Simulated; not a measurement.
# CaH2S2 (model structure) sheet: optical absorption, part 2 of 2

A sheet has no bulk dielectric constant, so the results for CaH2S2 (model structure) are given per area. The cell was made here by substitution or stacking, whether or not such a phase is known.

DFT, PBE, plane-wave PAW, default files, scalar-relativistic, independent-particle optical response without local fields.

So far: Set-up; Relaxation.

## (3) Ground state and bands

First the ground state: is it a metal or has it a gap?

This step: DFT, PBE, plane-wave PAW, default files, scalar-relativistic, ground state.

The input, input.yaml:

```yaml
crystal:
  lattice:
    - [4.4985620586, 0.0, 0.0]
    - [2.2492810293, 3.8958690233, 0.0]
    - [0.0, 0.0, 30.665821231]
  atoms:
    - { symbol: Ca, position: [0.6666666667, 0.6666666667, 0.3324054788] }
    - { symbol: S, position: [0.0, 0.0, 0.2876540119] }
    - { symbol: S, position: [0.3333333333, 0.3333333333, 0.3719294604] }
    - { symbol: H, position: [0.0, 0.0, 0.2436322351] }
    - { symbol: H, position: [0.3333333333, 0.3333333333, 0.3273858609] }
  periodic: [true, true, false]
kpoints:
  mp_grid: { grid: [7, 7, 1] }
  band_path:
    path:
      - [0.0, 0.0, 0.0]
      - [0.0, -0.5, 0.0]
      - [0.33333333, -0.33333333, 0.0]
      - [0.0, 0.0, 0.0]
    npoints: 20
scf:
  occupations: { method: fermi_dirac, width: 0.05 }
  n_extra_bands: 9
hamiltonian:
  xc: pbe
  pseudopotentials: { kind: paw }
output:
  forces: true
  stress: true
  populations: true
  write_bands: true
```

Started as:

```bash
$ dft run input.yaml --threads 4 --pin off --max-ram 8192MiB --backend cpu --events-out ev --progress --plain --runs-dir out
```

Numbers of over 12 decimals in the logs are rounded to 6 here.

The program printed:

```text
[...]
Crystal: 5 atoms, lattice volume = 555.019 Å³
Basis set: ecut = 420 eV, 10839 PW (Γ), exchange–correlation on 64×64×432 points (8 copies of the dense FFT grid, shifted against one another)
Bands: 21, of which v1, the nominal top of the filled ones, is band 12 counted from 1 (11 counted from 0)
Symmetry: 6 space group operations
[...]
k-points: 8 of 49 (time reversal used)
[...]
SCF iter   1: F=—  HF=-3656.952637 eV  |F-HF|=—  |Δ(HF+E_count)|=         —  Δρ=7.78e-4  dr2=9.61e-3  ethr=1.77e-3  ⟨swp⟩=17.4  Hψ=1952  notcnv=0  defer=5
[...]
SCF iter   8: F=-3656.953498 eV  HF=-3656.953498 eV  |F-HF|=5.00e-9  |Δ(HF+E_count)|=   2.06e-8  Δρ=9.37e-7  dr2=1.22e-8  ethr=4.17e-10  ⟨swp⟩=8.2  Hψ=674  notcnv=0
SCF 1 converged in 8 iterations: F = -3656.953498 eV  dr2 = 1.22e-8
[...]
NSCF: frozen V_eff on 61 k-points
SCF converged after 8 iterations
Free energy (F): -3656.953498 eV
[...]
Internal energy: -3656.953498 eV  (E = F + TS)
E sigma→0 (E₀):  -3656.953498 eV
Fermi energy:    -3.745790 eV
[...]
--- Forces (eV/Å), atoms counted from 1 ---
  atom   1  Ca    -0.00000000     0.00000000    -0.00858861
  atom   2  S      0.00000000    -0.00000000     0.00369378
  atom   3  S     -0.00000000     0.00000000     0.00780254
  atom   4  H      0.00000000    -0.00000000    -0.00319354
  atom   5  H     -0.00000000     0.00000000     0.00015439
  max |Σ_I F_I| component: 1.31e-4 eV/Å
--- 2D stress c σ (N/m, compression-positive) ---
       -0.017613      -0.000000      -0.000000
        0.000000      -0.017613       0.000000
        0.000000       0.000000       0.000000
  P = ½ c Tr σ = -0.0176 N/m
--- Band table (eV; the first three rows and the last of 8) ---
  k-point 0: bands = [... 8 lower, -6.8672, -6.8672, -5.7032, -5.7032, -1.7837 (-1.7837°), -1.5535 (-1.5535°), -0.8610 (-0.8610°), -0.8610 (-0.8610°), ... 5 higher]
  k-point 1: bands = [... 8 lower, -6.8327, -6.7854, -6.0550, -5.7976, -1.6841 (-1.6840°), -1.3929 (-1.3929°), -0.6909 (-0.6909°), -0.6248 (-0.6248°), ... 5 higher]
  k-point 2: bands = [... 8 lower, -6.8727, -6.7435, -6.4870, -6.0065, -1.6835, -0.9012 (-0.9012°), -0.4779 (-0.4779°), -0.3467 (-0.3466°), ... 5 higher]
  k-point 7: bands = [... 8 lower, -7.4292, -6.7559, -6.5972, -6.1377, -1.1637, -0.7949, -0.6700, 0.1856 (0.1856°), ... 5 higher]
  ° read free of the cell's end (the report's vacuum.weakly_bound_levels)
--- Löwdin populations: 5 sites ---
  site symbol       q [e]
     0     Ca      8.3860
     1      S      6.7538
     2      S      6.7154
     3      H      0.8468
     4      H      0.9378
  spilling = 0.015008 (of n_electrons = 24.000000)
```

Run time: 14 s. Hardware: 4 threads of AMD EPYC 7R43, shared host; peak memory 0.94 GiB.

Read-outs, printed or worked out from the files:

* free energy: -3656.9535 eV
* Fermi energy: -3.746 eV
* gap by band count: 3.919 eV
* electrons: 24
* symmetry operations: 6
* gap on the k-mesh: 3.919 eV
* gap on the path: 3.919 eV
* least direct gap on the path: 3.919 eV

There is a gap, 3.92 eV on the path, so no carriers' term is needed. The cell is left with forces up to 0.01 eV/Å after its relaxation.

The electronic bands at the labelled points (eV, zero at the Fermi level; v1 is the highest filled band, c1 the lowest empty one):

| point | v4 | v3 | v2 | v1 | c1 | c2 | c3 | c4 |
| --- | --- | --- | --- | --- | --- | --- | --- | --- |
| Γ | -3.12 | -3.12 | -1.96 | -1.96 | 1.96 | 2.19 | 2.88 | 2.88 |
| halfway | -3.05 | -3.02 | -2.69 | -2.21 | 2.06 | 2.73 | 3.26 | 3.31 |
| M | -3.53 | -2.88 | -2.78 | -2.47 | 2.09 | 3.02 | 3.34 | 3.65 |
| halfway | -3.63 | -2.96 | -2.83 | -2.42 | 2.37 | 3.03 | 3.13 | 3.84 |
| K | -3.73 | -3.03 | -2.86 | -2.39 | 2.67 | 2.92 | 3.06 | 4.06 |
| halfway | -3.18 | -2.93 | -2.80 | -2.25 | 2.22 | 2.84 | 3.01 | 3.48 |
| Γ | -3.12 | -3.12 | -1.96 | -1.96 | 1.96 | 2.19 | 2.88 | 2.88 |

## (4) Spectrum

The spectrum is a sum over vertical transitions between filled and empty bands at the fixed density, so many empty bands are needed.

This step: DFT, PBE, plane-wave PAW, default files, scalar-relativistic, independent-particle optical response without local fields.

input.yaml, the sections that differ from step 3:

```yaml
kpoints:
  mp_grid: { grid: [7, 7, 1] }
scf:
  occupations: { method: fixed }
output:
  optics:
    e_range: [0, 20]
    de: 0.05
    sigma: 0.1
    nscf_kmesh: { grid: [9, 9, 1] }
    bands: { spectra_wanted_up_to: 20 }
# crystal, hamiltonian: as in step 3
```

The program printed:

```text
[...]
Crystal: 5 atoms, lattice volume = 555.019 Å³
Basis set: ecut = 420 eV, 10839 PW (Γ)
Bands: 17, of which v1, the nominal top of the filled ones, is band 12 counted from 1 (11 counted from 0)
Symmetry: 6 space group operations
[...]
k-points: 8 of 49 (time reversal used)
[...]
SCF iter   1: F=—  HF=-3656.954459 eV  |F-HF|=—  |Δ(HF+E_count)|=         —  Δρ=8.19e-4  dr2=1.29e-2  ethr=1.77e-3  ⟨swp⟩=9.5  Hψ=972  notcnv=0  defer=22
[...]
SCF iter  10: F=-3656.953607 eV  HF=-3656.953607 eV  |F-HF|=1.77e-11  |Δ(HF+E_count)|=  1.82e-11  Δρ=2.64e-8  dr2=4.29e-12  ethr=1.00e-12  ⟨swp⟩=31.1  Hψ=1586  notcnv=0
SCF 1 converged in 10 iterations: F = -3656.953607 eV  dr2 = 4.29e-12
[...]
output.optics: what the bands over the 156 summed would add to eps1, eps2 and the energy-loss function is held between a lower and an upper bound (3 Lanczos steps). eps1, eps2 and their loss function (loss_summed_bands) are given on every row as the summed bands alone make them. Along an axis, on a row where the two bounds hold the loss function to about 1 % of the greater of itself and 0.5 % of |1/eps|, its cell (loss_completed) is given, with the completed eps1 and eps2 that it is formed of (a cell that is left empty reads nan in the table and null in the record). The two bounds hold it so along every axis on all 401 rows up to 20.000 eV. [rest of the remark cut]
SCF converged after 10 iterations
Free energy (F): -3656.953607 eV
[...]
Internal energy: -3656.953607 eV  (E = F + TS)
E sigma→0 (E₀):  -3656.953607 eV
Fermi energy:    -5.703179 eV
[...]
--- Band table (eV; the first three rows and the last of 8) ---
  k-point 0: bands = [... 8 lower, -6.8671, -6.8671, -5.7032, -5.7032, -1.7835 (-1.7835°), -1.5532 (-1.5532°), -0.8609, -0.8609, ... 1 higher]
  k-point 1: bands = [... 8 lower, -6.8327, -6.7853, -6.0550, -5.7976, -1.6839 (-1.6839°), -1.3926 (-1.3926°), -0.6908, -0.6248, ... 1 higher]
  k-point 2: bands = [... 8 lower, -6.8727, -6.7435, -6.4869, -6.0065, -1.6834, -0.9009 (-0.9009°), -0.4778 (-0.4778°), -0.3466, ... 1 higher]
  k-point 7: bands = [... 8 lower, -7.4292, -6.7559, -6.5971, -6.1377, -1.1635, -0.7948, -0.6699, 0.1860, ... 1 higher]
  ° read free of the cell's end (the report's vacuum.weakly_bound_levels)
```

Elapsed: 94 s, on 4 threads; peak memory 2.1 GiB.

Numbers from this step:

| Item | Value |
| --- | --- |
| static polarisability along x | 1.315 Å |
| onset (0.5 % absorbance, or the direct gap if higher) | 3.920 eV |
| strongest absorbance peak | 6.573 eV |
| peak absorbance | 13.97 % |
| least direct gap on the mesh | 3.920 eV |
| bands summed | 156 |
| spectra valid up to | 27.50 eV |
| program's estimate of the k-sum error in Im epsilon | 0.09 % |
| electrons in the f-sum | 18.73 |

The absorbance of the free sheet, E ∥ x or y has structure finer than the step of the table below, so its rows give means over 0.5 eV, whole bins alone (the curve runs from 0 to 20 eV). Peaks (eV: height): 4.30: 3.30, 5.10: 13.5, 5.85: 7.34, 6.55: 13.9, 7.50: 8.67, 8.75: 8.38, 13.05: 9.28.

The absorbance of the free sheet, E ∥ x or y by photon energy; means over each step:

| photon energy (eV) | absorbance of the free sheet, E ∥ x or y (%) |
| --- | --- |
| 3.5 | 8.5e-4 |
| 4.0 | 1.60 |
| 4.5 | 2.60 |
| 5.0 | 8.44 |
| 5.5 | 6.46 |
| 6.0 | 5.75 |
| 6.5 | 11.3 |
| 7.0 | 10.2 |
| 7.5 | 7.32 |
| 8.0 | 5.14 |
| 8.5 | 6.05 |
| 9.0 | 7.49 |
| 9.5 | 6.84 |
| 10.0 | 5.93 |
| 10.5 | 5.62 |
| 11.0 | 5.04 |
| 11.5 | 5.03 |
| 12.0 | 5.80 |
| 12.5 | 5.58 |
| 13.0 | 7.69 |
| 13.5 | 5.40 |
| 14.0 | 4.56 |
| 14.5 | 3.76 |
| 15.0 | 3.31 |
| 15.5 | 2.73 |
| 16.0 | 2.42 |
| 16.5 | 2.18 |
| 17.0 | 2.15 |
| 17.5 | 1.93 |
| 18.0 | 1.53 |
| 18.5 | 1.20 |
| 19.0 | 1.05 |
| 19.5 | 0.903 |

The Im polarisability per area, E ∥ x or y has structure finer than the step of the table below, so its rows give means over 0.5 eV, whole bins alone (the curve runs from 0 to 20 eV). Peaks (eV: height): 4.30: 1.25, 5.10: 4.83, 5.85: 2.13, 6.55: 3.90, 8.75: 1.65, 13.05: 1.23.

The Im polarisability per area, E ∥ x or y by photon energy; means over each step:

photon energy (eV), Im polarisability per area, E ∥ x or y (Å) and a bar:
```
      3.5       0.00 
      4.0       0.63 ######
      4.5       0.94 #########
      5.0       2.95 ############################
      5.5       1.99 ###################
      6.0       1.61 ###############
      6.5       3.12 ##############################
      7.0       2.57 #########################
      7.5       1.66 ################
      8.0       1.07 ##########
      8.5       1.19 ###########
      9.0       1.42 ##############
      9.5       1.22 ############
     10.0       0.99 ##########
     10.5       0.89 #########
     11.0       0.76 #######
     11.5       0.72 #######
     12.0       0.81 ########
     12.5       0.74 #######
     13.0       1.01 ##########
     13.5       0.67 ######
     14.0       0.54 #####
     14.5       0.42 ####
     15.0       0.36 ###
     15.5       0.29 ###
     16.0       0.24 ##
     16.5       0.21 ##
     17.0       0.20 ##
     17.5       0.18 ##
     18.0       0.14 #
     18.5       0.10 #
     19.0       0.09 #
     19.5       0.07 #
```

Table of Re polarisability per area, E ∥ x or y by photon energy:

| photon energy (eV) | Re polarisability per area, E ∥ x or y (Å) |
| --- | --- |
| 0.0 | 1.31 |
| 0.5 | 1.32 |
| 1.0 | 1.35 |
| 1.5 | 1.39 |
| 2.0 | 1.46 |
| 2.5 | 1.56 |
| 3.0 | 1.73 |
| 3.5 | 2.04 |
| 4.0 | 2.86 |
| 4.5 | 2.11 |
| 5.0 | 4.17 |
| 5.5 | 0.551 |
| 6.0 | 0.647 |
| 6.5 | 1.74 |
| 7.0 | -0.219 |
| 7.5 | -0.574 |
| 8.0 | -0.481 |
| 8.5 | 0.235 |
| 9.0 | -0.193 |
| 9.5 | -0.332 |
| 10.0 | -0.458 |
| 10.5 | -0.376 |
| 11.0 | -0.480 |
| 11.5 | -0.207 |
| 12.0 | -0.339 |
| 12.5 | -0.213 |
| 13.0 | -0.271 |
| 13.5 | -0.588 |
| 14.0 | -0.630 |
| 14.5 | -0.652 |
| 15.0 | -0.505 |
| 15.5 | -0.539 |
| 16.0 | -0.408 |
| 16.5 | -0.385 |
| 17.0 | -0.366 |
| 17.5 | -0.381 |
| 18.0 | -0.336 |
| 18.5 | -0.299 |
| 19.0 | -0.270 |
| 19.5 | -0.227 |
| 20.0 | -0.205 |

## (5) Static response with local fields

A static field by perturbation theory: the induced potential is included, and the Born charges come with it.

This step: DFT, PBE, plane-wave PAW, default files, scalar-relativistic, static field response by perturbation theory with local fields.

Changes to input.yaml since step 4:

```diff
@@ -19,8 +19,2 @@
   pseudopotentials: { kind: paw }
-output:
-  optics:
-    e_range: [0, 20]
-    de: 0.05
-    sigma: 0.1
-    nscf_kmesh: { grid: [9, 9, 1] }
-    bands: { spectra_wanted_up_to: 20 }
+dielectric: {}
```

The program printed:

```text
[...]
Crystal: 5 atoms, lattice volume = 555.019 Å³
Basis set: ecut = 420 eV, 10839 PW (Γ), exchange–correlation on 64×64×432 points (8 copies of the dense FFT grid, shifted against one another)
Bands: 17, of which v1, the nominal top of the filled ones, is band 12 counted from 1 (11 counted from 0)
Symmetry: 6 space group operations
k-points: 16 of 49 (irreducible under 2 space group operations, time reversal used)
[...]
SCF iter   1: F=—  HF=-3656.954361 eV  |F-HF|=—  |Δ(HF+E_count)|=         —  Δρ=8.20e-4  dr2=1.29e-2  ethr=1.77e-3  ⟨swp⟩=9.8  Hψ=1998  notcnv=0  defer=42
[...]
SCF iter   9: F=-3656.953498 eV  HF=-3656.953498 eV  |F-HF|=3.62e-10  |Δ(HF+E_count)|=   6.82e-9  Δρ=1.07e-7  dr2=8.12e-11  ethr=1.00e-12  ⟨swp⟩=30.6  Hψ=3092  notcnv=0
SCF 1 converged in 9 iterations: F = -3656.953498 eV  dr2 = 8.12e-11
[...]
DFPT response loops at Γ: preconditioner auto → none (the input reference at scf.mixing.eps_inf says where Resta's filter doesn't serve); β = 0.50; Broyden in place of MSR1
SCF converged after 9 iterations
Free energy (F): -3656.953498 eV
[...]
Internal energy: -3656.953498 eV  (E = F + TS)
E sigma→0 (E₀):  -3656.953498 eV
Fermi energy:    -5.703216 eV
[...]
--- Band table (eV; the first three rows and the last of 16) ---
  k-point 0: bands = [... 8 lower, -6.8672, -6.8672, -5.7032, -5.7032, -1.7838 (-1.7838°), -1.5537 (-1.5537°), -0.8610, -0.8610, ... 1 higher]
  k-point 1: bands = [... 8 lower, -6.8327, -6.7854, -6.0550, -5.7976, -1.6840 (-1.6840°), -1.3932 (-1.3932°), -0.6909, -0.6248, ... 1 higher]
  k-point 2: bands = [... 8 lower, -6.8727, -6.7435, -6.4870, -6.0065, -1.6835, -0.9015 (-0.9015°), -0.4779 (-0.4778°), -0.3466, ... 1 higher]
  k-point 15: bands = [... 8 lower, -7.4292, -6.7559, -6.5972, -6.1377, -1.1637, -0.7949, -0.6700, 0.1856, ... 1 higher]
  ° read free of the cell's end (the report's vacuum.weakly_bound_levels)
--- Dielectric response (ions clamped): 2 representative field directions + reference, on 16 of 49 k-points (Σ response iterations 18) ---
  k mesh reduced under 2 symmetry operations, with k and −k counted as one. Each operation leaves every solved perturbation unchanged. A smaller set is not considered because the run solves the response to a homogeneous field
  ε∞ (high-frequency dielectric tensor):
        1.460149     0.000000    -0.000000
        0.000000     1.460149    -0.000000
       -0.000000    -0.000000     1.125134
  α∞ (the layer's polarisability for a field applied outside it; Å, Gaussian; ε∞ is over the cell's 31.669 Å):
        1.159629     0.000000    -0.000000
        0.000000     1.159629    -0.000000
       -0.000000    -0.000000     0.315353
  Born effective charges Z* (e; rows j = field, columns β = displacement):
    site 0:
         2.55648    0.00000   -0.00000
         0.00000    2.55648    0.00000
        -0.00000   -0.00000    0.49764
    site 1:
        -1.26960   -0.00000    0.00000
        -0.00000   -1.26960   -0.00000
         0.00000    0.00000   -0.25210
    site 2:
        -1.50301   -0.00000    0.00000
        -0.00000   -1.50301   -0.00000
         0.00000    0.00000   -0.25172
    site 3:
        -0.02853   -0.00000    0.00000
        -0.00000   -0.02853    0.00000
         0.00000   -0.00000   -0.00118
    site 4:
         0.24465    0.00000   -0.00000
         0.00000    0.24465    0.00000
        -0.00000   -0.00000    0.00736
  Z* charge neutrality: 3.222e-5 e pre-enforcement
  k-mesh period / interband length: 31.5 Å / 1.52 Å = 20.67 at k = (0.0000, 0.0000, 0.0000), direct gap 3.919 eV — 14 or more, which is no proof of convergence; an axis of the mesh has one division: compare the results on two meshes, or along an axis of vacuum in a longer cell
```

Run time: 29 s. Hardware: 4 threads; peak memory 1.2 GiB.

Numbers from this step:

```
static polarisability along x : 1.160 Å
```

Polarisability per area with local fields (Å):

```
1.16 0.00 0.00
0.00 1.16 0.00
0.00 0.00 0.32
```

Diagonal elements. Born, by row:

| atom | Z*xx (e) | Z*yy (e) | Z*zz (e) |
| --- | --- | --- | --- |
| Ca1 | 2.556 | 2.556 | 0.498 |
| S2 | -1.27 | -1.27 | -0.252 |
| S3 | -1.503 | -1.503 | -0.252 |
| H4 | -0.029 | -0.029 | -0.001 |
| H5 | 0.245 | 0.245 | 0.007 |

The principal values of the polarisability per area with local fields are 0.32, 1.16 and 1.16 Å.

## (6) Results

```yaml
gap_on_the_path: 3.92 eV
least_direct_gap_on_the_path: 3.92 eV
static_polarisability_along_x: 1.32 Å
onset_0p5_absorbance_or_the_direct_gap_if_higher: 3.92 eV
strongest_absorbance_peak: 6.57 eV
peak_absorbance: 14.0 %
static_polarisability_along_x_static_response_with_local_fields: 1.16 Å
```

In words: At this level (PBE, independent particles) the CaH2S2 sheet has a static in-plane polarisability of 1.32 Å (1.16 Å with local fields) and absorbs 0.0 % of green light at normal incidence. The gap on the path is direct, 3.92 eV. Lines 0.1 eV wide carry a tail of absorption under the direct gap, past the threshold already at 3.88 eV. In the base run the highest peak of the absorbance is 14.0 % of normally incident light, at 6.57 eV (E ∥ x, up to 20 eV). With local fields and the functional's kernel the static response is 1.16 against 1.32 for independent particles (-12 %). In the base spectrum excitons and phonon-assisted transitions are missing, and so are local fields; PBE gaps are as a rule too small, which pulls the onset down and the polarisability up. In the base run ε includes the program's bounded estimate of what the bands above those summed add. In the base run the cell is 31.7 Å high, and the in-plane polarisability is (ε − 1) times that height over 4π; a run in another cell uses its own height.

[Logs are printed without paths, hosts, clocks, repeated set-up lines and the standing remarks that a program may print on its own settings, such as how far it seeks lower states.]

[Hosts, paths, dates, database ids (printed as entryN), source tags and the programs' standing remarks are cut or masked in the printed files.]
